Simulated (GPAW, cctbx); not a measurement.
# How far are the atoms of BAs from free atoms?

Question: by how much does bonding change the X-ray structure factors of BAs, how firmly does DFT give the change, and what does a routine refinement make of it?

**Measured cell.** a = 4.7741 Å at 100 K, by single-crystal XRD (Mo K-alpha) (“Thermal expansion coefficients of high thermal conducting BAs and BP materials”, 2019, arxiv:1906.04101).

The structure was built from the zinc-blende structure type, with a starting volume within about 10 % of a database entry's, and then relaxed; it need not be the stable form. All numbers below are calculated, apart from the measured values cited.

### 1. Find the equilibrium geometry

The density hangs on the geometry, so cell and atoms are relaxed first, with the symmetry held. The cutoff is set higher than for the density because stress converges slowly with plane waves.

Settings: GPAW 26.7.0, PBE, 670 eV, 5×5×5 k-points, Fermi–Dirac width 0.05 eV, BFGS to 0.03 eV/Å.

```text
cell
1.0
     0.000000000    2.305637282    2.305637282
     2.305637282    0.000000000    2.305637282
     2.305637282    2.305637282    0.000000000
B As
1 1
Direct
0.000000000 0.000000000 0.000000000
0.750000000 0.750000000 0.750000000
```

```console
$ OMP_NUM_THREADS=1 mpirun -n 4 gpaw python run.py > gpaw.log
```

```text
BFGS:    0      -11.132456        1.735846
BFGS:    1      -11.241971        1.194749
BFGS:    2      -11.350089        0.132304
BFGS:    3      -11.351757        0.012193
cell  3.4046 3.4046 3.4046  60.00 60.00 60.00
volume 27.904 A^3, largest force 0.000 eV/A, largest stress 0.14 GPa
```

The cell moved far, while the k-mesh and basis were chosen for the start, so the final shape may be somewhat biased.

After 3 steps the volume has changed by +13.8 % and the energy by -0.219 eV; the largest stress left is 0.14 GPa. It took 6 s on 4 cores of Arm Neoverse V2 (shared host), peak memory 0.6 GiB.

Relaxed structure: F-43m (no. 216), a = 4.8148 Å, b = 4.8148 Å, c = 4.8148 Å, α = 90.00°, β = 90.00°, γ = 90.00°.

| atom | mult. | x | y | z |
| --- | --- | --- | --- | --- |
| As1 | 4 | 1/4 | 3/4 | 3/4 |
| B1 | 4 | 0 | 0 | 0 |

The relaxed a is +0.9 % from the measured value; the calculation has no thermal expansion or zero-point motion.

### 2. The all-electron density

X-rays see the whole electron density, so the PAW density is rebuilt with its core regions. Subtracting spherical free atoms from the same code cancels the cores and leaves the deformation density Δρ, the part due to bonding.

Settings: PBE, 550 eV, 7×7×7 k-points, Fermi–Dirac width 0.05 eV; primitive cell of 2 atoms.

```console
$ OMP_NUM_THREADS=1 mpirun -n 4 gpaw python run.py > gpaw.log
```

```text
|iter:   1|       0s |  -11.931908 | -0.27 |       |
|iter:   2|       0s |  -11.822522 | -2.08 | -0.73 |
|iter:   3|       0s |  -11.397761 | -1.44 | -0.77 |
...
|iter:   6|       0s |  -11.396471c| -5.51 | -2.67 |
|iter:   7|       0s |  -11.396471c| -6.93 | -3.62 |
|iter:   8|       1s |  -11.396471c| -8.21c| -4.12c|
```

```text
grid (40, 40, 40)  electrons 38.000  moved by bonding 0.523 e
deformation density beyond 0.5 A of the nuclei: max 0.209, min -0.085 e/A^3
atom        x       y       z   Voronoi charge  moment
As1    0.2500  0.2500  0.2500      0.187       0.00
B 2    0.0000  0.0000  0.0000     -0.187       0.00
mean inner potential of superposed free atoms 17.555 V
total magnetic moment 0.000 muB
```

Deformation density in a plane through the shortest contact of the As atom at the origin, in 0.01 e/Å³ (clipped at ±99); x from -1.6 to 3.7 Å, y from 2.4 down to -2.4 Å:

```text
 11   3  -1   4   1  -1  -2  -3  -3  -3  -3  -3  -3  -4  -4  -3
 21  14   .   .  -2  -4  -3  -3  -3  -3  -3  -3  -3  -3  -3  -3
 13   7   .   .   5   0  -2  -3  -3  -3  -3  -3  -3  -3  -3  -3
  3   2   7  18  18   7   0  -2  -2  -3  -3  -1   0  -2  -3  -3
 -1   1   7  14  12   2  -2   0   1  -2  -4   0   2   0  -2  -3
 -3  -3  -3  -3   .   .  -4   8  12   3   .   .   1  -1  -2  -3
 -4  -5  -8  -6   .   .  -4  15  20  14   .   .  -3  -4  -3  -3
 -3  -4  -5  -6   .   .  -4   8  12   5   .   .   5   1  -2  -3
 -3  -3  -2  -2  -5  -8  -6   0   2   3   9  19  17   6  -1  -2
 -3  -3  -2  -2  -3  -5  -5  -3  -2   1   7  13   9   0  -2   1
 -3  -3  -3  -3  -3  -3  -4  -3  -3  -4  -4  -4   .   .  -3  10
 -3  -3  -3  -3  -3  -3  -3  -3  -4  -5  -8  -5   .   .  -3  16
 -3  -3  -3  -2  -2  -3  -3  -3  -3  -4  -5  -6  -5  -4  -3   8
```

Atoms in or within 0.15 Å of the plane: As (2.8, -2.0), As (0.0, 0.0), B (2.1, 0.0), B (-0.7, 2.0) Å. Dots mark points within about 0.45 Å of a nucleus; large values next to them are atomic features.

B gains most (-0.19 e) and As loses most (+0.19 e), which isn't the order of electronegativity: valence and coordination count too, and Voronoi cells cut space at the midplane whatever the atoms' sizes. Such charges fall far short of formal ones, since overlapping free atoms already put density on their neighbours. Along the shortest contact from the As atom at the map's origin, As–B at 2.08 Å, Δρ is +0.20 e/Å³ at the midpoint and highest, +0.21, 1.13 Å from As (points within 0.5 Å of a nucleus left out): a bond charge, the mark of covalency. Point values carry grid noise of about 0.01 e/Å³. The run needed 8 iterations, 3.5 s.

### 3. Structure factors

The Fourier components of Δρ, added to those of the free atoms, give the static X-ray structure factors; the Mott–Bethe relation turns them into the Fourier components V of the potential that fast electrons feel.

```text
static structure factors of the conventional cell: F in electrons, V (Mott-Bethe) in volts
   h  k  l      d  |F| table  |F| free   |F| DFT   change   |V| free  |V| DFT  change %
   1  1  1  2.7798   108.758   108.849   109.327    0.478     7.991    7.773     -2.7
   0  2  0  2.4074    93.230    93.238    92.693   -0.545     4.465    4.595      2.9
   0  2  2  1.7023    99.789    99.606    99.462   -0.144     6.235    6.252      0.3
   1  3  1  1.4517    85.740    85.503    85.172   -0.332     4.198    4.231      0.8
   2  2  2  1.3899    76.505    76.262    76.348    0.087     2.835    2.830     -0.2
   0  4  0  1.2037    83.716    83.514    83.358   -0.156     4.075    4.084      0.2
   1  3  3  1.1046    73.245    73.064    73.335    0.272     3.045    3.030     -0.5
   0  4  2  1.0766    65.390    65.230    65.301    0.071     2.226    2.223     -0.2
   2  4  2  0.9828    73.105    72.905    73.043    0.138     3.137    3.132     -0.2
   3  3  3  0.9266    64.208    64.028    64.031    0.003     2.457    2.457     -0.0
   1  5  1  0.9266    64.208    64.028    64.114    0.086     2.457    2.454     -0.1
```

The largest X-ray change is -0.55 e on 020, 0.6 % of |F|. For electrons V goes as (Z − F)/g², so a change of F counts against Z − F, which is small at low angle and wherever the atoms' terms cancel: |V| of 020 moves by +2.9 % (4.46 to 4.59 V) against -0.6 % in |F|. The last three rows change by 0.14 e or less, against 0.55 e at the top: the effect is concentrated at low angle. The tabulated Hartree–Fock atoms differ from the free DFT atoms by up to 0.24 e, so the choice of reference atom matters too.

### 4. Which functional?

The same geometry is run with other functionals, to see whether the bonding signal is larger than the spread between approximations. Free atoms are LDA for LDA and PBE otherwise, meta-GGAs and hybrids keep PBE cores; hybrids take a coarser mesh, so PBE is repeated on it.

```
                run  ΔF 020 (e)  ΔF 111 (e)  ΔF 131 (e)  q(B) (e)  moved (e)   time
                PBE      -0.545      +0.478      -0.332    -0.187      0.523  3.5 s
                LDA      -0.543      +0.467      -0.328    -0.180      0.512  3.2 s
             revPBE      -0.545      +0.477      -0.328    -0.190      0.527  3.5 s
             r2SCAN      -0.478      +0.513      -0.373    -0.173      0.537  4.9 s
        HSE06 4×4×4      -0.525      +0.515      -0.394    -0.185      0.563   67 s
          PBE 4×4×4      -0.548      +0.517      -0.346    -0.187      0.541  3.5 s
         PBE 300 eV      -0.523      +0.479      -0.334    -0.183      0.523    3 s
         PBE 750 eV      -0.546      +0.477      -0.332    -0.188      0.523  4.3 s
          PBE 3×3×3      -0.556      +0.586      -0.370    -0.187      0.573  3.2 s
PBE 2×2×2 (unsound)      -0.596      +0.805      -0.454    -0.189      0.680  3.3 s
```

At the base's settings ΔF(020) spans -0.545 to -0.478 e, a spread of 12 % of the PBE value; over the three listed reflections the spread is at most 14 %, so sign and size hold across the functionals. Like for like on the coarse mesh, ΔF(020) goes from -0.548 e (PBE) to -0.525 e (HSE06), at 19 times the time; the mesh alone moves PBE by -0.003 e. The run marked unsound (k-mesh far too coarse) misses ΔF(020) by 0.051 e. The hybrid runs use crystal symmetry and a single coarse mesh, with no separate check of either. Times are from shared hosts.

### 5. Refining ordinary atoms against data with bonding

Routine crystallography fits spherical atoms. To see the bias, intensities are simulated from tabulated atoms plus the DFT change ΔF, so that bonding alone can misfit (1836 reflections of the full sphere, merged to the counts below, to 0.4 Å, 0.5 % proportional noise plus counting noise, assumed isotropic U as listed, Δρ smeared by the mean U) and refined with cctbx over different ranges.

| range | data | R1 | GooF | U As1 (true 0.0098) | U B1 (true 0.0164) | largest shift (Å) | Δρ max, min (e/Å³) |
| --- | --- | --- | --- | --- | --- | --- | --- |
| all data | 123 | 0.0023 | 1.05 | 0.0098 | 0.0165 | 0.0000 | 0.09, -0.08 |
| low resolution, d > 0.84 | 19 | 0.0020 | 1.63 | 0.0097 | 0.0163 | 0.0000 | 0.05, -0.06 |
| high order, d < 0.75 | 98 | 0.0026 | 0.86 | 0.0098 | 0.0166 | 0.0000 | 0.11, -0.04 |
| occupancies free, d > 0.7 | 29 | 0.0019 | 1.43 | 0.0097 | 0.0167 | 0.0000 | 0.05, -0.06 |

With all data GooF is 1.05, diluted by the many high-angle data; the misfit shows at low resolution; the top residual peak, near noise level, lies 0.62 Å from As and 1.46 Å from B. No U is off by more than 3 s.u. at low resolution. Symmetry fixes every coordinate, so the shifts are zero by construction. With As1 held at 1 and the scale free, the other occupancies refine to B1 1.011(0.013), within three s.u. of full.

### 6. Answer

Bonding moves 0.52 e in the primitive cell of BAs and changes the structure factors of the conventional cell in the table above by at most 0.55 e (020, 0.6 %). The shortest bond, As–B, has Δρ = +0.20 e/Å³ at its midpoint, a covalent bond charge. At the base's settings ΔF(020) spans -0.545 to -0.478 e, a spread of 12 % of the PBE value; over the three listed reflections the spread is at most 14 %, so sign and size hold across the functionals. With all data GooF is 1.05, diluted by the many high-angle data. Limits: static density, frozen cores, no spin–orbit coupling.

[Outputs are excerpts: Python notices, other lines and further rows are left out; steps that failed or that the build refused (PBEsol, TPSS) are not shown.]

[Logs are printed without paths, hosts, clocks, repeated set-up lines and the standing remarks that a program may print on its own settings, such as how far it seeks lower states.]
